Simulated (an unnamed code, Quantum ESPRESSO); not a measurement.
## MgO (P-6m2): faulty phonon inputs

Wanted: the program's answer to mistakes in the inputs for MgO (P-6m2).

Calculated with Quantum ESPRESSO 7.5; DFT LDA, scalar-relativistic, plane waves, PseudoDojo norm-conserving pseudopotentials.

## 1. The structure

The structure is hexagonal, space group P-6m2 (No. 187). The conventional cell has a = 2.871 Å, b = 2.871 Å, c = 2.624 Å, α = 90.00°, β = 90.00°, γ = 120.00°. Nearest to Mg lie 6 O at 2.11 Å. Nearest to O lie 6 Mg at 2.11 Å. Farther neighbours and most contacts between anions are not listed.

## 2. Self-consistent run for the response

Perturbation theory inherits every error of the wavefunctions, so the threshold is set near the limit of the arithmetic. With a gap, occupations are fixed, which also allows the response to an electric field.

File scf.in:

```
&CONTROL
  calculation = 'scf'
  prefix      = 'x'
  outdir      = './tmp'
  pseudo_dir  = './pseudo'
  tprnfor     = .true.
  tstress     = .true.
/
&SYSTEM
  ibrav       = 0
  nat         = 2
  ntyp        = 2
  ecutwfc     = 84.0
  occupations = 'fixed'
  nbnd        = 10
/
&ELECTRONS
  conv_thr         = 1.0d-12
  mixing_beta      = 0.7
  electron_maxstep = 100
/
ATOMIC_SPECIES
 Mg     24.3050  Mg.upf
 O      15.9990  O.upf
CELL_PARAMETERS angstrom
     2.871037322    0.000000000    0.000000000
    -1.435518661    2.486391256    0.000000000
     0.000000000    0.000000000    2.623841066
ATOMIC_POSITIONS crystal
 Mg     0.000000000   0.000000000   0.000000000
 O      0.333333333   0.666666667   0.500000000
K_POINTS automatic
 9 9 8 0 0 0
```

Run with:

```bash
$ OMP_NUM_THREADS=1 mpirun -n 4 pw.x -nk 4 -in scf.in > scf.out
```

Output:

```text
[banners, grids, parts of the stress and lines that vanish by symmetry left out]
Program PWSCF v.7.5
     Message from routine setup:
     using ibrav=0 with symmetry is DISCOURAGED, use correct ibrav instead
[...]
kinetic-energy cutoff     =      84.0000  Ry
     charge density cutoff     =     336.0000  Ry
     scf convergence threshold =      1.0E-12
[...]
Exchange-correlation= SLA  PW   NOGX NOGC
                           (   1   4   0   0   0   0   0)
[...]
12 Sym. Ops. (no inversion) found
[...]
number of k points=    60
[...]
End of self-consistent calculation
[...]
highest occupied, lowest unoccupied level (ev):     8.3055   11.8079
!    total energy              =    -151.78340242 Ry
[...]
convergence has been achieved in  11 iterations
[...]
atom    1 type  1   force =     0.00000000    0.00000000    0.00000000
     atom    2 type  2   force =     0.00000000    0.00000000    0.00000000
     Total force =     0.000000     Total SCF correction =     0.000000
[...]
total   stress  (Ry/bohr**3)                   (kbar)     P=       -0.55
[...]
XML data file, charge density, pseudopotentials, collected wavefunctions

   JOB DONE.
```

It took 3.2 s on 4 MPI ranks of Arm Neoverse V2, shared host; 12 s of CPU time.

Numbers from this step:

| Item | Value |
| --- | --- |
| volume per atom | 9.365 Å³ |
| pressure | -0.05567 GPa |
| gap on the k-mesh | 3.502 eV |

The cell stands at -0.056 GPa, close enough for phonons.

## 3. Linear response at Γ

At q = 0 one unit cell holds all displacements; symmetry groups them into irreducible representations that are solved one by one. The response to a field gives ε∞ and the Born charges, which polar modes need.

File ph.in:

```
phonons
&INPUTPH
  prefix = 'x'
  outdir = './tmp'
  fildyn = 'g.dyn'
  tr2_ph = 1.0d-18
  epsil  = .true.
/
0.000000000 0.000000000 0.000000000
```

Run with:

```bash
$ OMP_NUM_THREADS=1 mpirun -n 4 ph.x -nk 4 -in ph.in > ph.out
```

Output:

```text
[banners, grids, parts of the stress and lines that vanish by symmetry left out]
[banner, memory and clock lines left out]
Program PHONON v.7.5

     ./tmp/x.save/

     IMPORTANT: XC functional enforced from input :
     Exchange-correlation= PW
                           (   1   4   0   0   0   0   0)
     Any further DFT definition will be discarded
     Please, verify this is what you really want

     G-vector sticks info

     Reading collected, re-writing distributed wavefunctions in ./tmp/

     Number and degeneracy of irreps per q-point
       N         xq(1)         xq(2)         xq(3)   N irreps
       1   0.000000000   0.000000000   0.000000000       4
        2   2   1   1

     Calculation of q =    0.0000000   0.0000000   0.0000000

     phonons

     bravais-lattice index     =            0
     lattice parameter (alat)  =       5.4255  a.u.
     unit-cell volume          =     126.3986 (a.u.)^3
     number of atoms/cell      =            2
     number of atomic types    =            2
     kinetic-energy cut-off    =      84.0000  Ry
     charge density cut-off    =     336.0000  Ry
     convergence threshold     =      1.0E-18
     beta                      =       0.7000
     number of iterations used =            4
     Exchange-correlation= PW
                           (   1   4   0   0   0   0   0)

     celldm(1)=    5.42547  celldm(2)=    0.00000  celldm(3)=    0.00000
     celldm(4)=    0.00000  celldm(5)=    0.00000  celldm(6)=    0.00000

     crystal axes: (cart. coord. in units of alat)
               a(1) = (  1.0000  0.0000  0.0000 )
               a(2) = ( -0.5000  0.8660  0.0000 )
               a(3) = (  0.0000  0.0000  0.9139 )

     reciprocal axes: (cart. coord. in units 2 pi/alat)
               b(1) = (  1.0000  0.5774 -0.0000 )
               b(2) = (  0.0000  1.1547  0.0000 )
               b(3) = (  0.0000 -0.0000  1.0942 )

     Atoms inside the unit cell:

     Cartesian axes

     site n.  atom      mass           positions (alat units)
        1  Mg     24.3050   tau(    1) = (    0.00000    0.00000    0.00000  )
        2  O      15.9990   tau(    2) = (   -0.00000    0.57735    0.45695  )

     Computing dynamical matrix for
                    q = (   0.0000000   0.0000000   0.0000000 )

     13 Sym.Ops. (with q -> -q+G )

     G cutoff =  250.5272  (  13121 G-vectors)     FFT grid: ( 32, 32, 30)
     number of k points=    60
                       cart. coord. in units 2pi/alat
        k(    1) = (   0.0000000   0.0000000   0.0000000), wk =   0.0030864
        k(    2) = (   0.0000000   0.0000000   0.1367764), wk =   0.0061728
        k(    3) = (   0.0000000   0.0000000   0.2735529), wk =   0.0061728
        [... further k-points left out ...]

     PseudoPot. # 1 for Mg read from file:
     ./pseudo/Mg.upf
     Pseudo is Norm-conserving, Zval = 10.0
     Using radial grid of 1510 points,  4 beta functions with:
                l(1) =   0
                l(2) =   0
                l(3) =   1
                l(4) =   1

     PseudoPot. # 2 for O  read from file:
     ./pseudo/O.upf
     Pseudo is Norm-conserving + core correction, Zval =  6.0
     Using radial grid of  926 points,  5 beta functions with:
                l(1) =   0
                l(2) =   0
                l(3) =   1
                l(4) =   1
                l(5) =   2

     Mode symmetry, D_3h (-62m) point group:

     Electric field:
     Dielectric constant
     Born effective charges as d Force / d E

     Atomic displacements:
     There are    4 irreducible representations

     Representation     1      2 modes -  To be done

     Representation     2      2 modes -  To be done

     Representation     3      1 modes -  To be done

     Representation     4      1 modes -  To be done

     Alpha used in Ewald sum =   2.8000

     Electric Fields Calculation

      thresh= 1.000E-02 alpha_mix =  0.700 |ddv_scf|^2 =  4.120E-08

      thresh= 2.030E-05 alpha_mix =  0.700 |ddv_scf|^2 =  3.603E-10

      thresh= 1.898E-06 alpha_mix =  0.700 |ddv_scf|^2 =  2.279E-11

      thresh= 4.774E-07 alpha_mix =  0.700 |ddv_scf|^2 =  3.920E-13

      thresh= 6.261E-08 alpha_mix =  0.700 |ddv_scf|^2 =  2.319E-15

      thresh= 4.815E-09 alpha_mix =  0.700 |ddv_scf|^2 =  8.524E-18

      thresh= 2.920E-10 alpha_mix =  0.700 |ddv_scf|^2 =  3.289E-19

     End of electric fields calculation

          Dielectric constant in cartesian axis

          (       3.351598717       0.000000000       0.000000000 )
          (       0.000000000       3.351598717      -0.000000000 )
          (       0.000000000      -0.000000000       3.433841320 )

          Effective charges (d Force / dE) in cartesian axis without acoustic sum rule applied (asr)

           atom    1  Mg    Mean Z*:        2.01439
      Ex  (        1.97556       -0.00000        0.00000 )
      Ey  (        0.00000        1.97556       -0.00000 )
      Ez  (        0.00000        0.00000        2.09204 )
           atom    2  O     Mean Z*:       -2.01561
      Ex  (       -1.97528        0.00000        0.00000 )
      Ey  (        0.00000       -1.97528        0.00000 )
      Ez  (        0.00000        0.00000       -2.09627 )

          Effective charges Sum: Mean:       -0.00123
              0.00027        0.00000        0.00000
             -0.00000        0.00027        0.00000
              0.00000        0.00000       -0.00423

          Effective charges (d Force / dE) in cartesian axis with asr applied:
           atom    1  Mg    Mean Z*:        2.01500
      E*x (        1.97542       -0.00000        0.00000 )
      E*y (        0.00000        1.97542       -0.00000 )
      E*z (        0.00000        0.00000        2.09416 )
           atom    2  O     Mean Z*:       -2.01500
      E*x (       -1.97542        0.00000        0.00000 )
      E*y (       -0.00000       -1.97542        0.00000 )
      E*z (        0.00000       -0.00000       -2.09416 )

     Representation #   1 modes #   1   2

     Self-consistent Calculation

      thresh= 1.000E-02 alpha_mix =  0.700 |ddv_scf|^2 =  4.001E-06

      thresh= 2.000E-04 alpha_mix =  0.700 |ddv_scf|^2 =  2.449E-08

      thresh= 1.565E-05 alpha_mix =  0.700 |ddv_scf|^2 =  4.235E-10

      thresh= 2.058E-06 alpha_mix =  0.700 |ddv_scf|^2 =  4.930E-12

      thresh= 2.220E-07 alpha_mix =  0.700 |ddv_scf|^2 =  6.115E-15

      thresh= 7.820E-09 alpha_mix =  0.700 |ddv_scf|^2 =  1.393E-16

      thresh= 1.180E-09 alpha_mix =  0.700 |ddv_scf|^2 =  3.615E-19

     End of self-consistent calculation

     Convergence has been achieved

     Representation #   2 modes #   3   4

     Self-consistent Calculation

[...]
End of self-consistent calculation

     Convergence has been achieved

     Representation #   3 mode #   5

     Self-consistent Calculation

[...]
End of self-consistent calculation

     Convergence has been achieved

     Representation #   4 mode #   6

     Self-consistent Calculation

[...]
thresh= 4.007E-04 alpha_mix =  0.700 |ddv_scf|^2 =  1.201E-07

      thresh= 3.466E-05 alpha_mix =  0.700 |ddv_scf|^2 =  1.799E-09

      thresh= 4.241E-06 alpha_mix =  0.700 |ddv_scf|^2 =  1.685E-11

      thresh= 4.105E-07 alpha_mix =  0.700 |ddv_scf|^2 =  2.311E-14

      thresh= 1.520E-08 alpha_mix =  0.700 |ddv_scf|^2 =  4.895E-16

      thresh= 2.212E-09 alpha_mix =  0.700 |ddv_scf|^2 =  1.153E-18

      thresh= 1.074E-10 alpha_mix =  0.700 |ddv_scf|^2 =  5.475E-20

     End of self-consistent calculation

     Convergence has been achieved

     Number of q in the star =    1
     List of q in the star:
          1   0.000000000   0.000000000   0.000000000

          Dielectric constant in cartesian axis

          (       3.351598717       0.000000000       0.000000000 )
          (       0.000000000       3.351598717      -0.000000000 )
          (       0.000000000      -0.000000000       3.433841320 )

          Effective charges (d Force / dE) in cartesian axis without acoustic sum rule applied (asr)

           atom    1  Mg    Mean Z*:        2.01439
      Ex  (        1.97556       -0.00000        0.00000 )
      Ey  (        0.00000        1.97556       -0.00000 )
      Ez  (        0.00000        0.00000        2.09204 )
           atom    2  O     Mean Z*:       -2.01561
      Ex  (       -1.97528        0.00000        0.00000 )
      Ey  (        0.00000       -1.97528        0.00000 )
      Ez  (        0.00000        0.00000       -2.09627 )

          Effective charges Sum: Mean:       -0.00123
              0.00027        0.00000        0.00000
             -0.00000        0.00027        0.00000
              0.00000        0.00000       -0.00423

          Effective charges (d Force / dE) in cartesian axis with asr applied:
           atom    1  Mg    Mean Z*:        2.01500
      E*x (        1.97542       -0.00000        0.00000 )
      E*y (        0.00000        1.97542       -0.00000 )
      E*z (        0.00000        0.00000        2.09416 )
           atom    2  O     Mean Z*:       -2.01500
      E*x (       -1.97542        0.00000        0.00000 )
      E*y (       -0.00000       -1.97542        0.00000 )
      E*z (        0.00000       -0.00000       -2.09416 )

     Diagonalizing the dynamical matrix

     q = (    0.000000000   0.000000000   0.000000000 )

 **************************************************************************
     freq (    1) =       0.273289 [THz] =       9.115924 [cm-1]
     freq (    2) =       0.273289 [THz] =       9.115924 [cm-1]
     freq (    3) =       0.446511 [THz] =      14.894012 [cm-1]
     freq (    4) =      10.389948 [THz] =     346.571373 [cm-1]
     freq (    5) =      10.389948 [THz] =     346.571373 [cm-1]
     freq (    6) =      10.742496 [THz] =     358.331095 [cm-1]
 **************************************************************************

     Mode symmetry, D_3h (-62m) point group:

     freq (   1-   2) =          9.1  [cm-1]   --> E'              I+R
     freq (   3-   3) =         14.9  [cm-1]   --> A''2            I
     freq (   4-   5) =        346.6  [cm-1]   --> E'              I+R
     freq (   6-   6) =        358.3  [cm-1]   --> A''2            I
```

Elapsed: 46 s, on 4 MPI ranks.

Numbers from this step:

| Quantity | Value |
| --- | --- |
| miss of the charge sum rule | 0.004230 e |
| largest acoustic frequency at the zone centre before the sum rule | 14.89 cm⁻¹ |
| highest optical zone-centre mode (no LO-TO term) | 358.3 cm⁻¹ |
| lowest optical zone-centre mode | 346.6 cm⁻¹ |
| mean high-frequency dielectric constant | 3.379 |
| largest Born charge in size (third of the trace) | 2.016 e |

Born charge (rows field, columns displacement), before the sum rule (e), principal values of the symmetric part by kind of site:

| atom | atoms with these values | low | middle | high | mean |
| --- | --- | --- | --- | --- | --- |
| Mg1 | 1 | 1.98 | 1.98 | 2.09 | 2.01 |
| O2 | 1 | -2.10 | -1.98 | -1.98 | -2.02 |

In full for Mg1:

```
1.98 0.00 0.00
0.00 1.98 0.00
0.00 0.00 2.09
```

High-frequency dielectric tensor:

```
3.35 0.00 0.00
0.00 3.35 0.00
0.00 0.00 3.43
```

The acoustic modes at Γ come out as far as 14.9 cm⁻¹ from zero, where they should vanish, a sizeable error of basis and grid; the Born charges miss their sum rule by 0.0042 e, which is good.

## 4. Zone-centre response: ldisp without a mesh

It starts from a fresh copy of the ground state of step 2.

File ph.in:

```
phonons
&INPUTPH
  prefix = 'x'
  outdir = './tmp'
  fildyn = 'b.dyn'
  tr2_ph = 1.0d-18
  epsil  = .true.
  ldisp  = .true.
/
0.000000000 0.000000000 0.000000000
```

Output:

```text
[banner, memory and clock lines left out]
Program PHONON v.7.5

     ./tmp/x.save/

     IMPORTANT: XC functional enforced from input :
     Exchange-correlation= PW
                           (   1   4   0   0   0   0   0)
     Any further DFT definition will be discarded
     Please, verify this is what you really want

     G-vector sticks info

     Reading collected, re-writing distributed wavefunctions in ./tmp/

 %%%%%%%%%%%%%%%%%%%%%%%%%%%%%%%%%%%%%%%%%%%%%%%%%%%%%%%%%%%%%%%%%%%%%%%%%%%%%%
     Error in routine phq_readin (1):
     nq1, nq2, and nq3 must be greater than 0
 %%%%%%%%%%%%%%%%%%%%%%%%%%%%%%%%%%%%%%%%%%%%%%%%%%%%%%%%%%%%%%%%%%%%%%%%%%%%%%

     stopping ...
[abort message of the MPI launcher left out]
[abort message of the MPI launcher left out]
```

It took 0.69 s on 4 MPI ranks.

The program refused the input: “Error in routine phq_readin (1): nq1, nq2, and nq3 must be greater than 0”.

The fault: ldisp without a mesh.

ldisp needs nq1, nq2 and nq3.

## 5. Ground state: an atom off its rest

A fault is put into the input on purpose.

Changes to scf.in since step 2:

```diff
@@ -17,5 +17,5 @@
 &ELECTRONS
-  conv_thr         = 1.0d-12
+  conv_thr         = 1.0d-10
   mixing_beta      = 0.7
-  electron_maxstep = 100
+  electron_maxstep = 60
 /
@@ -29,3 +29,3 @@
 ATOMIC_POSITIONS crystal
- Mg     0.000000000   0.000000000   0.000000000
+ Mg     0.062300658   0.020109466   0.000000000
  O      0.333333333   0.666666667   0.500000000
```

Run with:

```bash
$ OMP_NUM_THREADS=1 mpirun -n 4 pw.x -nk 4 -in scf.in > scf.out
```

Output:

```text
[banners, grids, parts of the stress and lines that vanish by symmetry left out]
[banner, memory and clock lines left out]
Program PWSCF v.7.5

[...]
kinetic-energy cutoff     =      84.0000  Ry
     charge density cutoff     =     336.0000  Ry
     scf convergence threshold =      1.0E-10
[...]
Exchange-correlation= SLA  PW   NOGX NOGC
                           (   1   4   0   0   0   0   0)
[...]
2 Sym. Ops. (no inversion) found
[...]
number of k points=   205
[...]
End of self-consistent calculation
[...]
highest occupied, lowest unoccupied level (ev):     8.4109   11.7704
!    total energy              =    -151.78006341 Ry
[...]
convergence has been achieved in  10 iterations
[...]
atom    1 type  1   force =    -0.02092287   -0.00234906    0.00000000
     atom    2 type  2   force =     0.02092287    0.00234906    0.00000000
     Total force =     0.029775     Total SCF correction =     0.000000
[...]
total   stress  (Ry/bohr**3)                   (kbar)     P=       15.88
[...]
XML data file, charge density, pseudopotentials, collected wavefunctions
```

It took 8.5 s on 4 MPI ranks.

The run ended normally, but on settings that are not sound.

The fault: an atom off its rest; the pressure is 1.588 GPa against -0.05567 GPa in the sound run.

Away from a minimum forces act and symmetry drops; the atoms have to be relaxed first.

## 6. Zone-centre response: an atom off its rest

The response is run on the faulty ground state of the step before.

It starts from a fresh copy of the ground state of step 5.

File ph.in:

```
phonons
&INPUTPH
  prefix   = 'x'
  outdir   = './tmp'
  fildyn   = 'b.dyn'
  tr2_ph   = 1.0d-18
  epsil    = .true.
  niter_ph = 50
/
0.000000000 0.000000000 0.000000000
```

Run with:

```bash
$ OMP_NUM_THREADS=1 mpirun -n 4 ph.x -nk 4 -in ph.in > ph.out
```

Output:

```text
[banners, grids, parts of the stress and lines that vanish by symmetry left out]
[banner, memory and clock lines left out]
Program PHONON v.7.5

[...]
Exchange-correlation= PW
                           (   1   4   0   0   0   0   0)
[...]
kinetic-energy cut-off    =      84.0000  Ry
     charge density cut-off    =     336.0000  Ry
     convergence threshold     =      1.0E-18
[...]
Exchange-correlation= PW
                           (   1   4   0   0   0   0   0)
[...]
q = (   0.0000000   0.0000000   0.0000000 )
      3 Sym.Ops. (with q -> -q+G )
     G cutoff =  250.5272  (  13121 G-vectors)     FFT grid: ( 32, 32, 30)
     number of k points=   205
[...]
Mode symmetry, C_s (m)     point group:
[...]
Dielectric constant
[...]
End of electric fields calculation
          Dielectric constant in cartesian axis
          (       3.391065280       0.080412537       0.000000000 )
[...]
Ez  (        0.00000        0.00000       -2.09083 )
          Effective charges Sum: Mean:       -0.00117
[...]
Effective charges (d Force / dE) in cartesian axis with asr applied:
           atom    1  Mg    Mean Z*:        2.01344
[...]
atom    2  O     Mean Z*:       -2.01344
[...]
q = (    0.000000000   0.000000000   0.000000000 )
[...]
freq (    1) =      -0.226037 [THz] =      -7.539785 [cm-1]
     freq (    2) =       0.174243 [THz] =       5.812128 [cm-1]
     freq (    3) =       0.440908 [THz] =      14.707101 [cm-1]
     freq (    4) =       7.248193 [THz] =     241.773687 [cm-1]
     freq (    5) =      11.693398 [THz] =     390.049780 [cm-1]
     freq (    6) =      13.229259 [THz] =     441.280597 [cm-1]
[...]
Mode symmetry, C_s (m)     point group:
     freq (   1-   1) =         -7.5  [cm-1]   --> A'              I+R
     freq (   2-   2) =          5.8  [cm-1]   --> A'              I+R
     freq (   3-   3) =         14.7  [cm-1]   --> A''             I+R
     freq (   4-   4) =        241.8  [cm-1]   --> A'              I+R
     freq (   5-   5) =        390.0  [cm-1]   --> A''             I+R
     freq (   6-   6) =        441.3  [cm-1]   --> A'              I+R
```

Run time: 3 min. Hardware: 4 MPI ranks.

The run ended normally, but on settings that are not sound.

The fault: an atom off its rest; the modes run from -8 to 441 cm⁻¹, where the sound run has 9 to 358 cm⁻¹.

Away from a minimum forces act and symmetry drops; the atoms have to be relaxed first.

## 7. Results

```yaml
ldisp_without_a_mesh_ph_x: refused: Error in routine phq_readin (1): nq1, nq2, and nq3 must be greater than 0
an_atom_off_its_rest_pw_x: ran to the end; the pressure is 1.588 GPa against -0.05567 GPa in the sound run
an_atom_off_its_rest_ph_x: ran to the end; the modes run from -8 to 441 cm⁻¹, where the sound run has 9 to 358 cm⁻¹
```

What this shows: An error message ends the chain for ldisp without a mesh. It runs on without an error for an atom off its rest; there the results, not the exit status, have to be read.

[Host names and launcher messages were left out of these logs when they were recorded.]

[Logs are printed without paths, hosts, clocks, repeated set-up lines and the standing remarks that a program may print on its own settings, such as how far it seeks lower states.]

[Hosts, paths, dates, database ids (printed as entryN), source tags and the programs' standing remarks are cut or masked in the printed files.]
